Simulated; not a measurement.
**Charge state +1 of H_i (4-fold void) in MgS (F-43m)**

How does the lattice of MgS (F-43m) respond to H_i (4-fold void) at charge +1, and which states lie at the filling edge? The model is a cell of 64 host atoms with 1 H put in.

Main program and level: unnamed code; plane-wave PAW DFT, PBEsol; relaxation and single points of a defect supercell at fixed charge in a uniform background.

### 1. The starting structure

The cell holds 65 atoms: 32 Mg, 32 S and 1 H. Its edges and angles: a = 11.303 Å, b = 11.303 Å, c = 11.303 Å, α = 90.0°, β = 90.0°, γ = 90.0°. It derives from MgS (space group F-43m). Nearest the centre at fractional (0.375, 0.625, 0.375): H65 at 0.00 Å, Mg28 at 2.45 Å, Mg50 at 2.45 Å, Mg19 at 2.45 Å, Mg57 at 2.45 Å, S21 at 2.83 Å, S24 at 2.83 Å, S23 at 2.83 Å. The cell carries charge +1.

Coordinates:

```xyz
65
Lattice="11.3031 0.0000 0.0000 0.0000 0.0000 -11.3031 0.0000 11.3031 0.0000" Properties=species:S:1:pos:R:3 pbc="T T T"
Mg    0.0000    0.0000    0.0000
Mg    0.0000    2.8258   -2.8258
Mg    2.8258    2.8258    0.0000
Mg    2.8258    0.0000   -2.8258
S     1.4129    4.2386   -1.4129
S     1.4129    1.4129   -4.2386
S     4.2386    1.4129   -1.4129
S     4.2386    4.2386   -4.2386
Mg    0.0000    5.6515    0.0000
Mg    0.0000    8.4773   -2.8258
Mg    2.8258    8.4773    0.0000
Mg    2.8258    5.6515   -2.8258
S     1.4129    9.8902   -1.4129
S     1.4129    7.0644   -4.2386
S     4.2386    7.0644   -1.4129
S     4.2386    9.8902   -4.2386
Mg    0.0000    0.0000   -5.6515
Mg    0.0000    2.8258   -8.4773
Mg    2.8258    2.8258   -5.6515
Mg    2.8258    0.0000   -8.4773
S     1.4129    4.2386   -7.0644
S     1.4129    1.4129   -9.8902
S     4.2386    1.4129   -7.0644
S     4.2386    4.2386   -9.8902
Mg    0.0000    5.6515   -5.6515
Mg    0.0000    8.4773   -8.4773
Mg    2.8258    8.4773   -5.6515
Mg    2.8258    5.6515   -8.4773
S     1.4129    9.8902   -7.0644
S     1.4129    7.0644   -9.8902
S     4.2386    7.0644   -7.0644
S     4.2386    9.8902   -9.8902
Mg    5.6515    0.0000    0.0000
Mg    5.6515    2.8258   -2.8258
Mg    8.4773    2.8258    0.0000
Mg    8.4773    0.0000   -2.8258
S     7.0644    4.2386   -1.4129
S     7.0644    1.4129   -4.2386
S     9.8902    1.4129   -1.4129
S     9.8902    4.2386   -4.2386
Mg    5.6515    5.6515    0.0000
Mg    5.6515    8.4773   -2.8258
Mg    8.4773    8.4773    0.0000
Mg    8.4773    5.6515   -2.8258
S     7.0644    9.8902   -1.4129
S     7.0644    7.0644   -4.2386
S     9.8902    7.0644   -1.4129
S     9.8902    9.8902   -4.2386
Mg    5.6515    0.0000   -5.6515
Mg    5.6515    2.8258   -8.4773
Mg    8.4773    2.8258   -5.6515
Mg    8.4773    0.0000   -8.4773
S     7.0644    4.2386   -7.0644
S     7.0644    1.4129   -9.8902
S     9.8902    1.4129   -7.0644
S     9.8902    4.2386   -9.8902
Mg    5.6515    5.6515   -5.6515
Mg    5.6515    8.4773   -8.4773
Mg    8.4773    8.4773   -5.6515
Mg    8.4773    5.6515   -8.4773
S     7.0644    9.8902   -7.0644
S     7.0644    7.0644   -9.8902
S     9.8902    7.0644   -7.0644
S     9.8902    9.8902   -9.8902
H     4.2386    4.2386   -7.0644
```

Screening for the image-charge correction: ε∞ = 4.14, ε0 = 6.69, from a response run on this crystal (DFPT, PBEsol) at that run's own cell.

The cell's shortest repeat is 11.3 Å.

### 2. Relaxing the atoms, PBEsol

Random displacements of about 0.03 Å break the site symmetry at the start, so that the relaxation can reach a distorted minimum if there is one. Forces are taken at the zone centre alone. The cell holds 1 electron fewer than the neutral one, with a uniform background that keeps it neutral on the whole.

File qp1.relax_smeared/input.yaml:

```yaml
crystal:
  lattice:
    - [5.6515324, 0.0, 0.0]
    - [0.0, 0.0, -5.6515324]
    - [0.0, 5.6515324, 0.0]
  atoms:
    - { symbol: Mg, position: [0.0, 0.0, 0.0] }
    - { symbol: Mg, position: [0.0, 0.5, 0.5] }
    - { symbol: Mg, position: [0.5, 0.0, 0.5] }
    - { symbol: Mg, position: [0.5, 0.5, 0.0] }
    - { symbol: S, position: [0.25, 0.25, 0.75] }
    - { symbol: S, position: [0.25, 0.75, 0.25] }
    - { symbol: S, position: [0.75, 0.25, 0.25] }
    - { symbol: S, position: [0.75, 0.75, 0.75] }
  supercell: [2, 2, 2]
  defects: [{ interstitial: { symbol: H, position: [0.375, 0.625, 0.375] } }]
total_charge: 1
basis:
  ecutwfc: 420
  xc_grid: 2
hamiltonian:
  xc: pbesol
kpoints:
  mp_grid: { grid: [1, 1, 1] }
scf:
  occupations: { method: fermi_dirac, width: 0.01 }
  max_iter: 60
output:
  forces: true
  charged_corrections: { epsilon: 4.14, static_epsilon: 6.69 }
relax:
  f_tol: 0.01
  max_steps: 80
  random_displacement: { amplitude: 0.03, seed: 7 }
checkpoint:
  write: "../qp1.relax_smeared.run"
  compress: false
  write_wavefunctions: true
  write_every: 100000
```

The run is started by

```bash
> dft run input.yaml --threads 4 --pin off --max-ram 7536MiB --backend cpu --events-out ev --progress --plain --runs-dir out
```

Numbers of over 12 decimals in the logs are rounded to 6 here.

Output:

```text
[... repeated set-up lines and file paths are left out, and long positions are rounded to six places ...]
Engine: dft, x86_64-unknown-linux-gnu
Pseudopotentials: kind: paw
Pseudopotential: Mg, paw, valence charge 10, recommended cutoff 420 eV (normal), Mg.paw
Pseudopotential: S, paw, valence charge 6, recommended cutoff 420 eV (normal), S.paw
Pseudopotential: H, paw, valence charge 1, recommended cutoff 420 eV (normal), H.paw
Functional definition: PBEsol
  exchange = pbesol_x
  correlation = pbesol_c
Crystal: 65 atoms, lattice volume = 1444.071 Å³
Basis set: ecut = 420 eV, 28257 PW (Γ), exchange–correlation on 160×160×160 points (8 copies of the dense FFT grid, shifted against one another)
Bands: 321, of which v1, the nominal top of the filled ones, is band 256 counted from 1 (255 counted from 0)
Symmetry: 1 space group operations
k-points: 1
Non-local potential: Mg, projectors of the file, l = 0: 3, l = 1: 2, l = 2: 1
Non-local potential: S, projectors of the file, l = 0: 2, l = 1: 2, l = 2: 2
Non-local potential: H, projectors of the file, l = 0: 2, l = 1: 1
PAW form: soft (Blöchl's): semilocal exchange-correlation on the pseudo side does not see the compensation charge
PAW frozen core: Mg, regenerated for the run's functional, and the local potential with it (the file was generated under x = pbe(κ = 0.804, μ = 0.219515), c = pbe(β = 0.066725))
PAW frozen core: S, regenerated for the run's functional, and the local potential with it (the file was generated under x = pbe(κ = 0.804, μ = 0.219515), c = pbe(β = 0.066725))
PAW one-centre angular grid: Mg, 110 points (default); XC on 64 Gauss nodes
PAW one-centre angular grid: S, 110 points (default); XC on 64 Gauss nodes
PAW one-centre angular grid: H, 110 points (default); XC on 64 Gauss nodes
Initial density: superposition of atomic densities (neutral atoms scaled as one to the charged cell's electrons: chi_scale 0, normalization atom), corrected by the library's trained network
Initial wavefunctions: pseudopotential atomic-orbital guess
Functional: x = pbesol(κ = 0.804, μ = 0.123457), c = pbesol(β = 0.046)
SCF iter   1: F=—  HF=-89610.402310 eV  |F-HF|=—  |Δ(HF+E_count)|=         —  Δρ=1.25e-2  dr2=6.66e0  ethr=1.77e-3  ⟨swp⟩=6.0  Hψ=1205  notcnv=0  defer=19
preconditioner: auto → Resta (q_TF=auto, 2.295 Å⁻¹)  ε∞=3.6  [insulator: Δε(μ)=1.820 eV  Ē_g=9.777 eV  σ=0.010 eV  W_gap=1.00  n_scr=304 (ndim 8)  ℏωp=15.6 eV  f_vac=0.020  D(μ)=0.00/eV (n_scr^D=0)  ε∞_Penn≈3.6]
SCF iter   2: F=—  HF=-89608.790259 eV  |F-HF|=—  |Δ(HF+E_count)|=    1.61e0  Δρ=4.12e-3  dr2=6.68e-1  ethr=1.30e-3  ⟨swp⟩=3.0  Hψ=472  notcnv=0  defer=60
SCF iter   3: F=—  HF=-89608.599850 eV  |F-HF|=—  |Δ(HF+E_count)|=   1.90e-1  Δρ=1.92e-3  dr2=7.21e-2  ethr=1.30e-4  ⟨swp⟩=3.0  Hψ=507  notcnv=0  defer=60
SCF iter   4: F=—  HF=-89608.602121 eV  |F-HF|=—  |Δ(HF+E_count)|=   2.27e-3  Δρ=1.32e-3  dr2=7.77e-2  ethr=1.41e-5  ⟨swp⟩=3.0  Hψ=363  notcnv=0  defer=60
SCF iter   5: F=—  HF=-89608.587732 eV  |F-HF|=—  |Δ(HF+E_count)|=   1.44e-2  Δρ=4.09e-4  dr2=6.69e-3  ethr=1.41e-5  ⟨swp⟩=2.0  Hψ=471  notcnv=0  defer=60
SCF iter   6: F=—  HF=-89608.588758 eV  |F-HF|=—  |Δ(HF+E_count)|=   1.03e-3  Δρ=1.11e-3  dr2=5.57e-2  ethr=1.31e-6  ⟨swp⟩=2.0  Hψ=393  notcnv=0  defer=60
SCF iter   7: F=—  HF=-89608.587082 eV  |F-HF|=—  |Δ(HF+E_count)|=   1.68e-3  Δρ=1.90e-4  dr2=1.55e-3  ethr=1.31e-6  ⟨swp⟩=2.0  Hψ=358  notcnv=0  defer=60
SCF iter   8: F=—  HF=-89608.586282 eV  |F-HF|=—  |Δ(HF+E_count)|=   8.00e-4  Δρ=3.53e-5  dr2=4.94e-5  ethr=3.02e-7  ⟨swp⟩=1.0  Hψ=261  notcnv=0  defer=60
SCF iter   9: F=—  HF=-89608.586285 eV  |F-HF|=—  |Δ(HF+E_count)|=   2.32e-6  Δρ=3.13e-5  dr2=4.27e-5  ethr=9.65e-9  ⟨swp⟩=2.0  Hψ=262  notcnv=0  defer=60
SCF iter  10: F=—  HF=-89608.586283 eV  |F-HF|=—  |Δ(HF+E_count)|=   1.72e-6  Δρ=1.38e-5  dr2=8.48e-6  ethr=8.33e-9  ⟨swp⟩=1.0  Hψ=261  notcnv=0  defer=60
SCF iter  11: F=-89608.586282 eV  HF=-89608.586282 eV  |F-HF|=2.45e-7  |Δ(HF+E_count)|=   4.53e-7  Δρ=2.69e-6  dr2=3.11e-7  ethr=4.88e-10  ⟨swp⟩=3.0  Hψ=709  notcnv=0
SCF 1 converged in 11 iterations: F = -89608.586282 eV  dr2 = 3.11e-7
  greatest PAW one-centre occupation: 1.000 electrons in one spin orbital (limit 2), on the Mg atom at site 34 (counted from 0), in its partial waves of l = 0
relax step   1: F+E_penalty+E_count = -89608.58628222 eV  Δ(F+E_penalty+E_count) = +0.000e0 eV  max|allowed force component| = 4.871e-1 eV/Å  Δτ_max = 0.0000 Å  (11 SCF iters, dr2 threshold 2.50e-6 eV, accepted)
[... the SCF cycles and remarks between the steps are left out from here to the last step ...]
relax step   2: F+E_penalty+E_count = -89608.88751049 eV  Δ(F+E_penalty+E_count) = -3.012e-1 eV  max|allowed force component| = 2.527e-1 eV/Å  Δτ_max = 0.0963 Å  (6 SCF iters, dr2 threshold 1.48e-5 eV, accepted)
relax step   3: F+E_penalty+E_count = -89609.04671143 eV  Δ(F+E_penalty+E_count) = -1.592e-1 eV  max|allowed force component| = 4.589e-1 eV/Å  Δτ_max = 0.1912 Å  (6 SCF iters, dr2 threshold 3.99e-6 eV, accepted)
relax step   4: F+E_penalty+E_count = -89609.23854861 eV  Δ(F+E_penalty+E_count) = -1.918e-1 eV  max|allowed force component| = 7.302e-1 eV/Å  Δτ_max = 0.1954 Å  (5 SCF iters, dr2 threshold 5.67e-5 eV, accepted)
relax step   5: F+E_penalty+E_count = -89609.49624881 eV  Δ(F+E_penalty+E_count) = -2.577e-1 eV  max|allowed force component| = 9.289e-1 eV/Å  Δτ_max = 0.1953 Å  (4 SCF iters, dr2 threshold 1.00e-4 eV, accepted)
relax step   6: F+E_penalty+E_count = -89609.78449497 eV  Δ(F+E_penalty+E_count) = -2.882e-1 eV  max|allowed force component| = 1.072e0 eV/Å  Δτ_max = 0.1954 Å  (4 SCF iters, dr2 threshold 1.00e-4 eV, accepted)
relax step   7: F+E_penalty+E_count = -89610.07770370 eV  Δ(F+E_penalty+E_count) = -2.932e-1 eV  max|allowed force component| = 1.203e0 eV/Å  Δτ_max = 0.1953 Å  (4 SCF iters, dr2 threshold 1.00e-4 eV, accepted)
relax step   8: F+E_penalty+E_count = -89610.48333922 eV  Δ(F+E_penalty+E_count) = -4.056e-1 eV  max|allowed force component| = 1.519e0 eV/Å  Δτ_max = 0.1952 Å  (5 SCF iters, dr2 threshold 1.00e-4 eV, accepted)
relax step   9: F+E_penalty+E_count = -89610.92502765 eV  Δ(F+E_penalty+E_count) = -4.417e-1 eV  max|allowed force component| = 1.026e0 eV/Å  Δτ_max = 0.1952 Å  (5 SCF iters, dr2 threshold 1.00e-4 eV, accepted)
relax step  10: F+E_penalty+E_count = -89611.05540604 eV  Δ(F+E_penalty+E_count) = -1.304e-1 eV  max|allowed force component| = 2.596e0 eV/Å  Δτ_max = 0.1951 Å  (4 SCF iters, dr2 threshold 1.00e-4 eV, accepted)
relax step  11: F+E_penalty+E_count = -89611.24601165 eV  Δ(F+E_penalty+E_count) = -1.906e-1 eV  max|allowed force component| = 5.821e-1 eV/Å  Δτ_max = 0.2000 Å  (5 SCF iters, dr2 threshold 1.00e-4 eV, accepted)
relax step  12: F+E_penalty+E_count = -89611.29298730 eV  Δ(F+E_penalty+E_count) = -4.698e-2 eV  max|allowed force component| = 2.290e-1 eV/Å  Δτ_max = 0.2000 Å  (5 SCF iters, dr2 threshold 2.12e-5 eV, accepted)
relax step  13: F+E_penalty+E_count = -89611.31544503 eV  Δ(F+E_penalty+E_count) = -2.246e-2 eV  max|allowed force component| = 2.545e-1 eV/Å  Δτ_max = 0.1807 Å  (5 SCF iters, dr2 threshold 3.28e-6 eV, accepted)
relax step  14: F+E_penalty+E_count = -89611.32482246 eV  Δ(F+E_penalty+E_count) = -9.377e-3 eV  max|allowed force component| = 1.806e-1 eV/Å  Δτ_max = 0.0552 Å  (4 SCF iters, dr2 threshold 1.00e-5 eV, accepted)
relax step  15: F+E_penalty+E_count = -89611.33539336 eV  Δ(F+E_penalty+E_count) = -1.057e-2 eV  max|allowed force component| = 4.132e-2 eV/Å  Δτ_max = 0.1392 Å  (5 SCF iters, dr2 threshold 1.64e-5 eV, accepted)
relax step  16: F+E_penalty+E_count = -89611.33862868 eV  Δ(F+E_penalty+E_count) = -3.235e-3 eV  max|allowed force component| = 4.111e-2 eV/Å  Δτ_max = 0.0595 Å  (6 SCF iters, dr2 threshold 1.07e-7 eV, accepted)
relax step  17: F+E_penalty+E_count = -89611.33571257 eV  Δ(F+E_penalty+E_count) = +2.916e-3 eV  max|allowed force component| = 2.406e-1 eV/Å  Δτ_max = 0.1952 Å  (7 SCF iters, dr2 threshold 1.06e-7 eV, rejected (line search))
relax step  18: F+E_penalty+E_count = -89611.34241817 eV  Δ(F+E_penalty+E_count) = -3.789e-3 eV  max|allowed force component| = 1.652e-2 eV/Å  Δτ_max = 0.0976 Å  (7 SCF iters, accepted)
relax step  19: F+E_penalty+E_count = -89611.34428706 eV  Δ(F+E_penalty+E_count) = -1.869e-3 eV  max|allowed force component| = 7.646e-2 eV/Å  Δτ_max = 0.0989 Å  (6 SCF iters, accepted)
relax step  20: F+E_penalty+E_count = -89611.34466450 eV  Δ(F+E_penalty+E_count) = -3.774e-4 eV  max|allowed force component| = 5.650e-2 eV/Å  Δτ_max = 0.0264 Å  (4 SCF iters, dr2 threshold 9.45e-7 eV, accepted)
relax step  21: F+E_penalty+E_count = -89611.34531751 eV  Δ(F+E_penalty+E_count) = -6.530e-4 eV  max|allowed force component| = 1.298e-2 eV/Å  Δτ_max = 0.0408 Å  (4 SCF iters, dr2 threshold 1.74e-6 eV, accepted)
relax step  22: F+E_penalty+E_count = -89611.34526440 eV  Δ(F+E_penalty+E_count) = +5.311e-5 eV  max|allowed force component| = 1.620e-2 eV/Å  Δτ_max = 0.0252 Å  (5 SCF iters, rejected (line search))
relax step  23: F+E_penalty+E_count = -89611.34531768 eV  Δ(F+E_penalty+E_count) = -1.717e-7 eV  max|allowed force component| = 1.302e-2 eV/Å  Δτ_max = 0.0000 Å  (5 SCF iters, accepted)
relax step  24: F+E_penalty+E_count = -89611.34526220 eV  Δ(F+E_penalty+E_count) = +5.548e-5 eV  max|allowed force component| = 1.660e-2 eV/Å  Δτ_max = 0.0256 Å  (5 SCF iters, rejected (line search))
relax step  25: F+E_penalty+E_count = -89611.34540225 eV  Δ(F+E_penalty+E_count) = -8.457e-5 eV  max|allowed force component| = 4.983e-3 eV/Å  Δτ_max = 0.0128 Å  (5 SCF iters, accepted)
SCF iter   1: F=—  HF=-89611.346137 eV  |F-HF|=—  |Δ(HF+E_count)|=         —  Δρ=2.38e-4  dr2=3.91e-4  ethr=1.24e-6  ⟨swp⟩=7.0  Hψ=804  notcnv=0  defer=55
SCF iter   2: F=—  HF=-89611.346114 eV  |F-HF|=—  |Δ(HF+E_count)|=   2.23e-5  Δρ=1.28e-4  dr2=1.16e-4  ethr=7.63e-8  ⟨swp⟩=2.0  Hψ=531  notcnv=0  defer=56
SCF iter   3: F=—  HF=-89611.346102 eV  |F-HF|=—  |Δ(HF+E_count)|=   1.21e-5  Δρ=8.93e-6  dr2=1.63e-6  ethr=2.26e-8  ⟨swp⟩=2.0  Hψ=448  notcnv=0  defer=56
SCF iter   4: F=—  HF=-89611.345433 eV  |F-HF|=—  |Δ(HF+E_count)|=   6.69e-4  Δρ=3.49e-6  dr2=2.43e-7  ethr=3.19e-10  ⟨swp⟩=2.0  Hψ=485  notcnv=0  defer=56
SCF iter   5: F=-89611.345433 eV  HF=-89611.345433 eV  |F-HF|=1.72e-9  |Δ(HF+E_count)|=   6.89e-8  Δρ=6.79e-7  dr2=9.93e-9  ethr=1.95e-11  ⟨swp⟩=4.0  Hψ=952  notcnv=0
SCF 26 converged in 5 iterations: F = -89611.345433 eV  dr2 = 9.93e-9
relax step  26: F+E_penalty+E_count = -89611.34543292 eV  Δ(F+E_penalty+E_count) = -3.067e-5 eV  max|allowed force component| = 3.802e-3 eV/Å  Δτ_max = 0.0218 Å  (5 SCF iters, accepted)
NSCF: frozen V_eff on 1 k-points
the band table was solved once a step of the walk had ended and its energy, with any forces and stress, was formed, with the checks that follow a solve (1301 applications of the Hamiltonian). They found nothing against the state; [...]
SCF converged after 5 iterations
Free energy (F): -89611.345433 eV
Harris-Foulkes:  -89611.345433 eV  (|F-HF|=1.72e-9)
Internal energy: -89611.345433 eV  (E = F + TS)
E sigma→0 (E₀):  -89611.345433 eV
Fermi energy:    4.775282 eV
--- Per-component energies (eV) ---
  E_band       = -11784.831812
  E_kinetic    = 5890.549965
  E_local      = -60266.604373  (includes V_loc(G=0)·N_el)
  E_nonlocal   = 3982.279048
  E_hartree    = 21820.509029
  E_xc         = -4020.179089
  E_vxc        = -4020.910676  (∫ρ·V_xc dr)
  E_paw        = -27692.588338  (= ΣΔE_a)
  E_vpaw       = -1011.163782  (= ΣTr[D̂ρ^β])
  E_aug_tail   = -0.001152  (compensation charges beyond the density's cutoff)
  E_ewald      = -29329.176493
  E_core_change = 3.865970  (= ΣΔE_core)
  E_smearing   = -0.000000  (= −TS)
  E_closure    = 0.000000  (closes the sum)
  E_deformation_potential = 10.553474  (in the stress; not in F)
  Σ components = -89611.345433   (vs F -89611.345433, Δ=0.00e0)
--- Forces (eV/Å), atoms counted from 1 ---
  atom   1  Mg    -0.00009827     0.00006585    -0.00001049
  atom   2  Mg    -0.00022081    -0.00002532     0.00009243
  [... 5 atoms left out ...]
  atom   8  S      0.00035027    -0.00008093    -0.00001361
  [... 10 atoms left out ...]
  atom  19  Mg     0.00004998     0.00012884    -0.00039829
  [... 1 atom left out ...]
  atom  21  S     -0.00001428    -0.00021163     0.00010014
  [... 2 atoms left out ...]
  atom  24  S     -0.00018155    -0.00020045     0.00002771
  [... 3 atoms left out ...]
  atom  28  Mg     0.00007959     0.00008349    -0.00004404
  [... 2 atoms left out ...]
  atom  31  S     -0.00011249     0.00014686     0.00001020
  [... 18 atoms left out ...]
  atom  50  Mg     0.00004714    -0.00003754     0.00022149
  [... 2 atoms left out ...]
  atom  53  S     -0.00004176     0.00004408     0.00067603
  [... 3 atoms left out ...]
  atom  57  Mg    -0.00004556     0.00005487    -0.00016175
  [... 7 atoms left out ...]
  atom  65  H     -0.00310102    -0.00312756    -0.00380269
  max |Σ_I F_I| component: 3.68e-5 eV/Å
--- Charged-cell corrections in eV (Makov–Payne, q = +1.000 e, ε = 6.690) ---
  F (periodic)     = -89611.345433  (uncorrected; the corrections below are reported, never added to it)
  E_corr1          = +0.270150  (monopole, q²α_M/2εL)
  F Makov-Payne    = -89611.075283  (F + E_corr1; no measured alignment; for a localised charge, not one spread in a band: unchecked)
  no potential alignment in this run, which stands beside a crystal: run the host's input off dft write-host-input, and read the two finished runs by dft place-levels (neither reads a slab, a wire or a sheet, whose cell leaves a vacuum)
--- Band table (eV) ---
  k-point 0: bands = ["-70.8955", "-70.4775", "-70.4772", "-70.4760", [... 313 left out ...] "10.6764", "10.7402", "10.9246", "10.9251"]
--- Relaxed structure (26 steps of the walk, 23 accepted, 0 SCFs on fresh bases) ---
  F+E_penalty+E_count = -89611.34543292 eV   max|allowed force component| = 3.802e-3 eV/Å
  atoms:
    - { symbol: Mg, position: [-0.003184, 0.003430, 0.002935] }
    - { symbol: Mg, position: [-0.002283, 0.250298, 0.253252] }
    [... 5 atoms left out ...]
    - { symbol: S, position: [0.374542, 0.376260, 0.377313] }
    [... 10 atoms left out ...]
    - { symbol: Mg, position: [0.236488, 0.492730, 0.260848] }
    [... 1 atom left out ...]
    - { symbol: S, position: [0.121787, 0.627836, 0.378872] }
    [... 2 atoms left out ...]
    - { symbol: S, position: [0.372422, 0.878436, 0.378864] }
    [... 3 atoms left out ...]
    - { symbol: Mg, position: [0.248491, 0.751754, 0.503341] }
    [... 2 atoms left out ...]
    - { symbol: S, position: [0.373727, 0.626512, 0.626778] }
    [... 18 atoms left out ...]
    - { symbol: Mg, position: [0.507527, 0.763694, 0.260863] }
    [... 2 atoms left out ...]
    - { symbol: S, position: [0.624023, 0.625700, 0.377347] }
    [... 3 atoms left out ...]
    - { symbol: Mg, position: [0.499282, 0.500970, 0.504079] }
    [... 7 atoms left out ...]
    - { symbol: H, position: [0.458990, 0.540936, 0.212256] }
```

The job ended after 2.2 min (4 threads of Intel Xeon Platinum 8488C (Sapphire Rapids), shared host; peak memory 1.7 GiB; 7.9 min of CPU time).

Step by step (22 of 26):

| step | energy less that of the first step (eV) | largest force component (eV/Å) |
| --- | --- | --- |
| 1 | 0.0000 | 0.4871 |
| 2 | -0.3012 | 0.2527 |
| 3 | -0.4604 | 0.4589 |
| 5 | -0.9100 | 0.9289 |
| 6 | -1.1982 | 1.0724 |
| 7 | -1.4914 | 1.2030 |
| 8 | -1.8971 | 1.5192 |
| 9 | -2.3387 | 1.0261 |
| 11 | -2.6597 | 0.5821 |
| 12 | -2.7067 | 0.2290 |
| 13 | -2.7292 | 0.2545 |
| 14 | -2.7385 | 0.1806 |
| 15 | -2.7491 | 0.0413 |
| 16 | -2.7523 | 0.0411 |
| 18 | -2.7561 | 0.0165 |
| 19 | -2.7580 | 0.0765 |
| 20 | -2.7584 | 0.0565 |
| 21 | -2.7590 | 0.0130 |
| 22 | -2.7590 | 0.0162 |
| 24 | -2.7590 | 0.0166 |
| 25 | -2.7591 | 0.0050 |
| 26 | -2.7592 | 0.0038 |

Relaxation steps 17, 22, 24 were tried and not accepted.

The atoms that moved most (Å, from the sites as typed, ahead of the random displacement, the mean shift of all atoms taken out):

| atom | dx | dy | dz | length |
| --- | --- | --- | --- | --- |
| H65 | 0.947 | -1.836 | 0.951 | 2.274 |
| Mg20 | -0.264 | -0.221 | -0.264 | 0.434 |
| S23 | 0.153 | 0.197 | 0.153 | 0.293 |
| Mg19 | -0.155 | 0.126 | 0.083 | 0.216 |
| Mg50 | 0.083 | 0.126 | -0.154 | 0.216 |
| Mg49 | 0.083 | -0.112 | 0.083 | 0.162 |
| S22 | -0.027 | 0.063 | -0.027 | 0.074 |
| S21 | -0.039 | 0.047 | -0.032 | 0.069 |

The largest force component ends at 0.0038 eV/Å, within the tolerance of 0.01 eV/Å. The energy fell by 2.76 eV, counted from the randomly displaced start.

Neighbours of H65 at the end:

| atom | distance (Å) |
| --- | --- |
| S23 | 1.376 |
| Mg49 | 2.631 |
| Mg19 | 2.631 |
| Mg50 | 2.635 |
| S38 | 2.802 |
| S8 | 2.803 |
| S53 | 2.807 |
| Mg34 | 3.357 |
| Mg51 | 3.360 |
| Mg57 | 3.360 |

Among the atoms that came to bonding distance: S23–H65 1.38 Å (from 2.83).

(Continued in part 2 of 2.)

[Logs are printed without paths, hosts, clocks, repeated set-up lines and the standing remarks that a program may print on its own settings, such as how far it seeks lower states.]

[Hosts, paths, dates, database ids (printed as entryN), source tags and the programs' standing remarks are cut or masked in the printed files.]

[A defect's name tells the site on which it was built; relaxed atoms can leave that site.]

[For some hosts the program warned that the k-mesh of the response run may be too coarse for force constants and the static dielectric constant; such warnings are not shown here.]
